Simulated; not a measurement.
## Bi2Se3 (R-3m): bands and screening cutoff converge together

Wanted: the G0W0 gap of Bi2Se3 (R-3m) over a grid of bands and cutoffs.

Calculated with an electronic-structure code; G0W0 on PBE, plane waves, PAW; PAW set soft_1.

### Step 1. Starting point

It takes space group R-3m (No. 166, trigonal). The conventional cell has a = 4.191 Å, b = 4.191 Å, c = 29.929 Å, α = 90.00°, β = 90.00°, γ = 120.00°. Bi has 6 Se at 2.89 to 3.11 Å nearest. Nearest to Se lie 6 Bi at 3.11 Å. Se has 3 Bi at 2.89 Å nearest. Farther neighbours and most contacts between anions are not listed.

The cell and positions are those that the Materials Project relaxed with its own functionals (PBE, PBE+U or r2SCAN), kept fixed. Spin-orbit coupling is left out unless a step names it.

### Step 2. 121 empty bands, screening to 50 eV

G0W0 replaces the xc potential by the self-energy, built once from these orbitals. Only a window of levels is corrected, while the sums run over the empty bands that the input names. This step takes PAW set soft_1 files.

The input, input.yaml:

```yaml
crystal:
  lattice:
    - [2.0956832629, 1.209943296, 9.9762290674]
    - [-2.0956832629, 1.209943296, 9.9762290674]
    - [0.0, -2.419886592, 9.9762290674]
  atoms:
    - { symbol: Bi, position: [0.398435, 0.398435, 0.398435] }
    - { symbol: Bi, position: [0.601565, 0.601565, 0.601565] }
    - { symbol: Se, position: [0.0, 0.0, 0.0] }
    - { symbol: Se, position: [0.215715, 0.215715, 0.215715] }
    - { symbol: Se, position: [0.784285, 0.784285, 0.784285] }
kpoints:
  mp_grid: { grid: [4, 4, 4] }
hamiltonian:
  xc: pbe
  pseudopotentials: { kind: paw, paw: { folder: soft_1 } }
scf:
  occupations: { method: fixed }
gw:
  n_empty_bands: 121
  ecut_chi: 50
  qp_bands: [v2, c2]
  qp_kpoints: band_edges
  screening: { model: contour_deformation }
```

Run with:

```console
$ dft run input.yaml --threads 2 --pin off --max-ram 92160MiB --backend cuda --events-out ev --progress --plain --runs-dir out --devices 1 --max-vram 13GiB
```

Numbers of over 12 decimals in the logs are rounded to 6 here.

Output:

```text
GPUs: using 1 of 1 available (devices: 1).
Engine: dft, x86_64-unknown-linux-gnu
Pseudopotentials: kind: paw
Pseudopotential: Bi, paw, valence charge 15, recommended cutoff 420 eV (normal), soft_1/Bi.paw
Pseudopotential: Se, paw, valence charge 16, recommended cutoff 420 eV (normal), soft_1/Se.paw
Functional definition: PBE
  parameter kappa = 0.804
  parameter beta = 0.066725
  exchange = pbe_x(kappa = kappa, mu = beta*pi^2/3)
  correlation = pbe_c(beta = beta)
device memory: the entry about to start is reckoned to put 3.6 GiB on a device that reports 53.1 GiB free (of which the cap on the GPU budget leaves the run 13.0 GiB)
GPU FFT provider: cuFFT
GPU libraries: cuBLAS 13.8.2, cuFFT 12.4.0, cuSOLVER 12.3.4
Crystal: 5 atoms, lattice volume = 151.778 Å³
Basis set: ecut = 420 eV, 2901 PW (Γ)
Bands: 47, of which v1, the nominal top of the filled ones, is band 39 counted from 1 (38 counted from 0)
Symmetry: 12 space group operations
Space group: R-3m (ITA 166), of the structure as read, at distance tolerance 5.3e-5 Å
k-points: 13 of 64
Non-local potential: Bi, projectors of the file, l = 0: 2, l = 1: 2, l = 2: 2, l = 3: 1
Non-local potential: Se, projectors of the file, l = 0: 2, l = 1: 2, l = 2: 3, l = 3: 1
PAW form: soft (Blöchl's): semilocal exchange-correlation on the pseudo side does not see the compensation charge
PAW one-centre angular grid: Bi, 590 points (default); XC on 64 Gauss nodes
PAW one-centre angular grid: Se, 590 points (default); XC on 64 Gauss nodes
Initial density: superposition of atomic densities (chi_scale 0.1, normalization cell, long waves kept (reshape's long-wave potential 0.42 eV rms))
Initial wavefunctions: pseudopotential atomic-orbital guess
GPU buffer pool allocated for 373248 grid points (all kernels)
GPU transforms: local potential and band sums: pruned to the plane-wave sphere, on 72×72×72
Functional: x = pbe(κ = 0.804, μ = 0.219515), c = pbe(β = 0.066725)
SCF iter   1: F=—  HF=-41208.288328 eV  |F-HF|=—  |Δ(HF+E_count)|=         —  Δρ=2.79e-2  dr2=5.14e0  ethr=3.10e-3  ⟨swp⟩=4.9  Hψ=2008  notcnv=0  defer=67
preconditioner: auto → Resta (q_TF=auto, 2.442 Å⁻¹)  ε∞=4.1  [insulator: Δε(μ)=0.021 eV  Ē_g=9.125 eV  n_scr=42 (ndim 8)  ℏωp=15.9 eV  f_vac=0.046  ε∞_Penn≈4.1]
SCF iter   2: F=—  HF=-41207.832630 eV  |F-HF|=—  |Δ(HF+E_count)|=   4.56e-1  Δρ=1.74e-2  dr2=1.13e0  ethr=3.10e-3  ⟨swp⟩=3.0  Hψ=877  notcnv=0  defer=67
SCF iter   3: F=—  HF=-41207.701680 eV  |F-HF|=—  |Δ(HF+E_count)|=   1.31e-1  Δρ=1.00e-2  dr2=1.17e-1  ethr=1.45e-3  ⟨swp⟩=2.3  Hψ=659  notcnv=0  defer=71
SCF iter   4: F=—  HF=-41207.699423 eV  |F-HF|=—  |Δ(HF+E_count)|=   2.26e-3  Δρ=1.69e-3  dr2=7.67e-3  ethr=1.50e-4  ⟨swp⟩=2.1  Hψ=1105  notcnv=0  defer=73
SCF iter   5: F=—  HF=-41207.696854 eV  |F-HF|=—  |Δ(HF+E_count)|=   2.57e-3  Δρ=8.89e-4  dr2=2.32e-3  ethr=9.84e-6  ⟨swp⟩=2.0  Hψ=1127  notcnv=0  defer=75
SCF iter   6: F=—  HF=-41207.697360 eV  |F-HF|=—  |Δ(HF+E_count)|=   5.07e-4  Δρ=2.37e-4  dr2=2.40e-4  ethr=2.97e-6  ⟨swp⟩=2.0  Hψ=728  notcnv=0  defer=75
SCF iter   7: F=—  HF=-41207.697458 eV  |F-HF|=—  |Δ(HF+E_count)|=   9.80e-5  Δρ=1.00e-4  dr2=4.43e-5  ethr=3.08e-7  ⟨swp⟩=2.0  Hψ=1097  notcnv=0  defer=25
SCF iter   8: F=—  HF=-41207.697470 eV  |F-HF|=—  |Δ(HF+E_count)|=   1.19e-5  Δρ=3.20e-5  dr2=2.33e-6  ethr=5.68e-8  ⟨swp⟩=2.0  Hψ=1104  notcnv=0  defer=20
SCF iter   9: F=—  HF=-41207.697477 eV  |F-HF|=—  |Δ(HF+E_count)|=   6.25e-6  Δρ=1.30e-5  dr2=6.81e-7  ethr=2.99e-9  ⟨swp⟩=2.0  Hψ=1098  notcnv=0  defer=20
SCF iter  10: F=-41207.697477 eV  HF=-41207.697477 eV  |F-HF|=4.14e-8  |Δ(HF+E_count)|=   8.79e-7  Δρ=2.30e-6  dr2=1.40e-8  ethr=1.28e-10  ⟨swp⟩=9.2  Hψ=2564  notcnv=0
SCF 1 converged in 10 iterations: F = -41207.697477 eV  dr2 = 1.40e-8
[...]
k-point 2: bands = [... 35 lower, 5.2136, 6.0380, 6.6799, 7.1812, 8.8027, 9.9270, 10.7674, 10.8559, ... 4 higher]
  k-point 12: bands = [... 35 lower, 6.4407, 6.6465, 6.6465, 7.3480, 8.4014, 9.5371, 9.5371, 9.8984, ... 4 higher]
--- G₀W₀: contour deformation, 7 samples at zero and on the imaginary axis and 1 off it, 64 q-points, 121 empty bands' worth ---
  eigenvalues of the whole cell's RPA ε∞ on this k-mesh (on a slab, of 1 + 4πα/V) = 15.0682, 19.5098, 19.5098; static W/v taken at q = 0 is 0.040991
  bands read: the sum over 160 bands ends inside a degenerate multiplet in 1 slot, whose members it reads at an even weight; the widest, k=7: bands 160 to 161 (counted from 1) at 1/2 each
  gw.qp_kpoints: band_edges: 10 of 13 stored k-points solved, in 1 pass; an edge of the gap read off the rows below is read off those points alone
    valence top: of the k-points left out ik 11 came nearest to being solved in a further pass, in band 39 (counted from 1, as in the quasiparticle table): it holds the edge there only if its correction is more favourable than any solved in that band by at least 0.592 eV; those differ by 0.133 eV
    conduction bottom: of the k-points left out ik 9 came nearest to being solved in a further pass, in band 40 (counted from 1, as in the quasiparticle table): it holds the edge there only if its correction is more favourable than any solved in that band by at least 0.940 eV; those differ by 0.133 eV
  `?` marks the rows in doubt; gw_qp.tsv's column doubts and the gw_qp event give each row's grounds
    ik  band        ε_KS         Σx   Σc(E_QP)       V_xc       Z   E_QP_lin       E_QP  E_QP is
     0    38      6.7433   -17.0069     2.2245   -14.7639  0.7318     6.7249     6.7249  root
     0    39      7.6854   -16.3301     1.1761   -15.2961  0.7479     7.8275     7.8275  root
     0    40      8.1305    -9.6512    -2.6491   -12.6192  0.7808     8.4450     8.4495  root ?
     0    41      9.3667    -9.9028    -2.9239   -13.2739  0.7651     9.7825     9.8139  root ?
     1    38      6.7267   -17.0159     2.2631   -14.7393  0.7292     6.7132     6.7132  root
     1    39      7.3112   -16.6455     1.6264   -15.1084  0.7397     7.4003     7.4006  root
     1    40      9.0463    -9.7369    -2.8879   -13.0097  0.7598     9.4130     9.4311  root ?
     1    41      9.8519   -10.3907    -3.0695   -13.9146  0.7624    10.3232    10.3063  root
     2    38      6.6799   -16.9651     2.2427   -14.6935  0.7323     6.6511     6.6511  root
     2    39      7.1812   -16.3507     1.5167   -14.8965  0.7475     7.2438     7.2438  root
     2    40      8.8027    -9.6041    -2.7796   -12.7402  0.7757     9.1506     9.1591  root
     2    41      9.9270   -10.0702    -3.0129   -13.5335  0.7611    10.3743    10.3775  root ?
     4    38      6.8987   -16.2144     1.6980   -14.5446  0.7355     6.9269     6.9269  root
     4    39      7.0310   -16.6508     1.8773   -14.8084  0.7340     7.0659     7.0660  root
     4    40      9.7744   -10.1627    -2.9660   -13.5778  0.7575    10.2052    10.2235  root ?
     4    41      9.8723   -10.2948    -3.0712   -13.8196  0.7551    10.3380    10.3259  root
     5    38      6.6169   -15.8345     1.8174   -14.0083  0.7168     6.6078     6.6080  root
     5    39      7.2119   -16.8588     1.7828   -15.1391  0.7432     7.2750     7.2750  root
     5    40      9.6912   -10.1342    -3.0254   -13.6115  0.7646    10.1497    10.1432  root
[...]
6    41      9.8697    -9.4599    -2.9996   -12.9056  0.7745    10.2683    10.3159  root ?
[...]
7    40      8.2862   -10.1025    -2.5731   -13.0031  0.7667     8.6102     8.6138  root ?
     7    41      9.4445    -9.9807    -2.9559   -13.3844  0.7607     9.8664     9.8922  root ?
[...]
8    40      8.7864    -9.6376    -2.8269   -12.8423  0.7776     9.1516     9.1642  root ?
[...]
10    38      6.7045   -16.8936     2.2433   -14.6280  0.7284     6.6823     6.6823  root
    10    39      7.2977   -16.0665     1.4370   -14.7146  0.7400     7.3826     7.3829  root
    10    40      9.0601   -10.4608    -2.7354   -13.6434  0.7562     9.4605     9.5072  root ?
    10    41      9.9362   -10.4362    -3.0474   -13.9387  0.7555    10.4133    10.3913  root
    12    38      6.6465   -16.9389     2.2890   -14.6223  0.7270     6.6189     6.6189  root
    12    39      7.3480   -16.1694     1.4562   -14.8078  0.7383     7.4423     7.4427  root
    12    40      8.4014   -10.0213    -2.7195   -13.0661  0.7574     8.7366     8.7267  root ?
    12    41      9.5371   -10.0808    -2.9979   -13.5272  0.7546     9.9664     9.9856  root ?
[key lines of the parts left out:]
SCF converged after 10 iterations
Free energy (F): -41207.697477 eV
Fermi energy:    7.685369 eV
```

Wall time 19 s (1 × NVIDIA H100 80GB HBM3 (shared by 6 runs) with 2 threads of AMD EPYC 7R13 (Zen 3), shared host); peak memory 1.3 GiB; 28 s of CPU time.

In the SCF lines HF is the Harris–Foulkes energy and dr2 the Hartree energy of the density residual, in eV; the loop may stop once dr2 is under the threshold and the program's other checks hold. Hψ counts applications of the Hamiltonian.

This step gave:

* bands summed: 160
* RPA ε∞ on this mesh (eigenvalues): 15.07, 19.51, 19.51
* plane waves in the screening matrix: 137
* q-points in the mesh: 64
* G0W0 gap on the mesh: 0.6220 eV
* k of the valence top: 0, 0, 0
* k of the conduction bottom: 0, 0, 0
* starting gap on the mesh: 0.4451 eV
* Z at the valence top: 0.7479
* Z at the conduction bottom: 0.7808
* least direct G0W0 gap on the computed points: 0.6220 eV

The gap on the mesh goes from 0.45 eV to 0.62 eV, a correction of +0.18 eV. The program marks an edge row as in doubt. Between the two edge states, bare exchange in place of the xc potential would open the gap by 4.00 eV, and correlation takes back 3.83 eV.

### Step 3. 633 empty bands, screening to 50 eV

Changes to input.yaml since step 2:

```diff
@@ -19,3 +19,3 @@
 gw:
-  n_empty_bands: 121
+  n_empty_bands: 633
   ecut_chi: 50
```

Output:

```text
GPUs: using 1 of 1 available (devices: 1).
[...]
GPU FFT provider: cuFFT
GPU libraries: cuBLAS 13.8.2, cuFFT 12.4.0, cuSOLVER 12.3.4
Crystal: 5 atoms, lattice volume = 151.778 Å³
Basis set: ecut = 420 eV, 2901 PW (Γ)
Bands: 47, of which v1, the nominal top of the filled ones, is band 39 counted from 1 (38 counted from 0)
Symmetry: 12 space group operations
[...]
k-points: 13 of 64
[...]
1    41      9.8519   -10.3907    -3.3050   -13.9146  0.7621    10.0702    10.0708  root
[...]
12    38      6.6465   -16.9389     2.0940   -14.6223  0.7271     6.4228     6.4239  root
    12    39      7.3480   -16.1694     1.2464   -14.8078  0.7384     7.2324     7.2328  root
    12    40      8.4014   -10.0213    -2.9362   -13.0661  0.7574     8.5103     8.5099  root
    12    41      9.5371   -10.0808    -3.2679   -13.5272  0.7544     9.7164     9.7156  root
[key lines of the parts left out:]
SCF converged after 10 iterations
Free energy (F): -41207.697477 eV
Fermi energy:    7.685369 eV
```

Run time: 86 s. Hardware: 1 × NVIDIA H100 80GB HBM3 (shared by 6 runs) with 2 threads; peak memory 1.9 GiB; 2.3 min of CPU time.

Numbers from this step:

- bands summed: 672
- RPA ε∞ on this mesh (eigenvalues): 15.09, 19.55, 19.55
- plane waves in the screening matrix: 137
- G0W0 gap on the mesh: 0.6102 eV
- k of the valence top: 0, 0, 0
- k of the conduction bottom: 0, 0, 0
- starting gap on the mesh: 0.4451 eV
- least direct G0W0 gap on the computed points: 0.6102 eV

Against the run with 4×4×4 mesh, 121 empty bands, screening to 50 eV, PAW set soft_1 files, the gap moves by −0.012 eV.

### Step 4. 344 empty bands, screening to 100 eV

Another rung: the empty bands reach about as high as the screening cutoff, so the two stay in balance.

Changes to input.yaml since step 3:

```diff
@@ -19,4 +19,4 @@
 gw:
-  n_empty_bands: 633
-  ecut_chi: 50
+  n_empty_bands: 344
+  ecut_chi: 100
   qp_bands: [v2, c2]
```

Output:

```text
GPUs: using 1 of 1 available (devices: 1).
[...]
GPU FFT provider: cuFFT
GPU libraries: cuBLAS 13.8.2, cuFFT 12.4.0, cuSOLVER 12.3.4
Crystal: 5 atoms, lattice volume = 151.778 Å³
Basis set: ecut = 420 eV, 2901 PW (Γ)
Bands: 47, of which v1, the nominal top of the filled ones, is band 39 counted from 1 (38 counted from 0)
Symmetry: 12 space group operations
[...]
k-points: 13 of 64
[...]
10    38      6.7045   -16.8936     1.8797   -14.6280  0.7230     6.3267     6.3186  root ?
[...]
12    38      6.6465   -16.9389     1.9397   -14.6223  0.7215     6.2659     6.2695  root
    12    39      7.3480   -16.1694     1.0908   -14.8078  0.7331     7.0705     7.0771  root
    12    40      8.4014   -10.0213    -3.0157   -13.0661  0.7543     8.4305     8.4304  root
    12    41      9.5371   -10.0808    -3.3551   -13.5272  0.7516     9.6286     9.6283  root
[key lines of the parts left out:]
SCF converged after 10 iterations
Free energy (F): -41207.697477 eV
Fermi energy:    7.685369 eV
```

Run time: 78 s. Hardware: 1 × NVIDIA H100 80GB HBM3 (shared by 6 runs) with 2 threads; peak memory 1.6 GiB; 2.2 min of CPU time.

The G0W0 gap on the mesh is 0.723 eV.

### Step 5. 1790 empty bands, screening to 100 eV

Changes to input.yaml since step 4:

```diff
@@ -19,3 +19,3 @@
 gw:
-  n_empty_bands: 344
+  n_empty_bands: 1790
   ecut_chi: 100
```

Output:

```text
GPUs: using 1 of 1 available (devices: 1).
[...]
GPU FFT provider: cuFFT
GPU libraries: cuBLAS 13.8.2, cuFFT 12.4.0, cuSOLVER 12.3.4
Crystal: 5 atoms, lattice volume = 151.778 Å³
Basis set: ecut = 420 eV, 2901 PW (Γ)
Bands: 47, of which v1, the nominal top of the filled ones, is band 39 counted from 1 (38 counted from 0)
Symmetry: 12 space group operations
[...]
k-points: 13 of 64
[...]
10    41      9.9362   -10.4362    -3.5022   -13.9387  0.7519     9.9364     9.9364  root
    12    38      6.6465   -16.9389     1.8608   -14.6223  0.7219     6.1606     6.1907  root
    12    39      7.3480   -16.1694     0.9155   -14.8078  0.7332     6.9532     6.9019  root ?
    12    40      8.4014   -10.0213    -3.1283   -13.0661  0.7542     8.3181     8.3178  root
    12    41      9.5371   -10.0808    -3.4700   -13.5272  0.7515     9.5135     9.5135  root
[key lines of the parts left out:]
SCF converged after 10 iterations
Free energy (F): -41207.697477 eV
Fermi energy:    7.685369 eV
```

It took 4.3 min on 1 × NVIDIA H100 80GB HBM3 (shared by 6 runs) with 2 threads; peak memory 4.5 GiB; 7.7 min of CPU time.

The G0W0 gap on the mesh is 0.761 eV.

### Step 6. 121 empty bands, screening to 150 eV

Changes to input.yaml since step 5:

```diff
@@ -19,4 +19,4 @@
 gw:
-  n_empty_bands: 1790
-  ecut_chi: 100
+  n_empty_bands: 121
+  ecut_chi: 150
   qp_bands: [v2, c2]
```

Output:

```text
GPUs: using 1 of 1 available (devices: 1).
[...]
GPU FFT provider: cuFFT
GPU libraries: cuBLAS 13.8.2, cuFFT 12.4.0, cuSOLVER 12.3.4
Crystal: 5 atoms, lattice volume = 151.778 Å³
Basis set: ecut = 420 eV, 2901 PW (Γ)
Bands: 47, of which v1, the nominal top of the filled ones, is band 39 counted from 1 (38 counted from 0)
Symmetry: 12 space group operations
[...]
k-points: 13 of 64
[...]
10    41      9.9362   -10.4362    -3.0517   -13.9387  0.7527    10.3868    10.3869  root ?
    12    38      6.6465   -16.9389     2.2415   -14.6223  0.7220     6.5713     6.5714  root
    12    39      7.3480   -16.1694     1.3924   -14.8078  0.7334     7.3787     7.3788  root
    12    40      8.4014   -10.0213    -2.7310   -13.0661  0.7547     8.7246     8.7152  root ?
    12    41      9.5371   -10.0808    -2.9995   -13.5272  0.7523     9.9489     9.9840  root ?
[key lines of the parts left out:]
SCF converged after 10 iterations
Free energy (F): -41207.697477 eV
Fermi energy:    7.685369 eV
```

Run time: 35 s. Hardware: 1 × NVIDIA H100 80GB HBM3 (shared by 6 runs) with 2 threads; peak memory 1.9 GiB.

The G0W0 gap on the mesh is 0.691 eV.

### Step 7. 633 empty bands, screening to 150 eV

Changes to input.yaml since step 6:

```diff
@@ -19,3 +19,3 @@
 gw:
-  n_empty_bands: 121
+  n_empty_bands: 633
   ecut_chi: 150
```

Output:

```text
GPUs: using 1 of 1 available (devices: 1).
[...]
GPU FFT provider: cuFFT
GPU libraries: cuBLAS 13.8.2, cuFFT 12.4.0, cuSOLVER 12.3.4
Crystal: 5 atoms, lattice volume = 151.778 Å³
Basis set: ecut = 420 eV, 2901 PW (Γ)
Bands: 47, of which v1, the nominal top of the filled ones, is band 39 counted from 1 (38 counted from 0)
Symmetry: 12 space group operations
[...]
k-points: 13 of 64
[...]
10    41      9.9362   -10.4362    -3.5169   -13.9387  0.7513     9.9217     9.9217  root
    12    38      6.6465   -16.9389     1.8334   -14.6223  0.7209     6.1190     6.1632  root
    12    39      7.3480   -16.1694     0.9123   -14.8078  0.7323     6.9128     6.8986  root ?
    12    40      8.4014   -10.0213    -3.1450   -13.0661  0.7537     8.3015     8.3011  root
    12    41      9.5371   -10.0808    -3.4803   -13.5272  0.7511     9.5032     9.5032  root
[key lines of the parts left out:]
SCF converged after 10 iterations
Free energy (F): -41207.697477 eV
Fermi energy:    7.685369 eV
```

It took 65 s on 1 × NVIDIA H100 80GB HBM3 (shared by 6 runs) with 2 threads; peak memory 2.5 GiB.

The G0W0 gap on the mesh is 0.795 eV.

(Part 1 of 2 ends here.)

[Paths, hosts, dates, memory and timing lines, banners, echoed tables and standing remarks are left out of the program output.]

[Logs are printed without paths, hosts, clocks, repeated set-up lines and the standing remarks that a program may print on its own settings, such as how far it seeks lower states.]

[Runs of the session that timed out or met a known fault of the program may be left out.]

[Cells called generated may have been cut or substituted from an entry of the Crystallography Open Database or the Materials Project.]

[Hosts, paths, dates, database ids (printed as entryN), source tags and the programs' standing remarks are cut or masked in the printed files.]
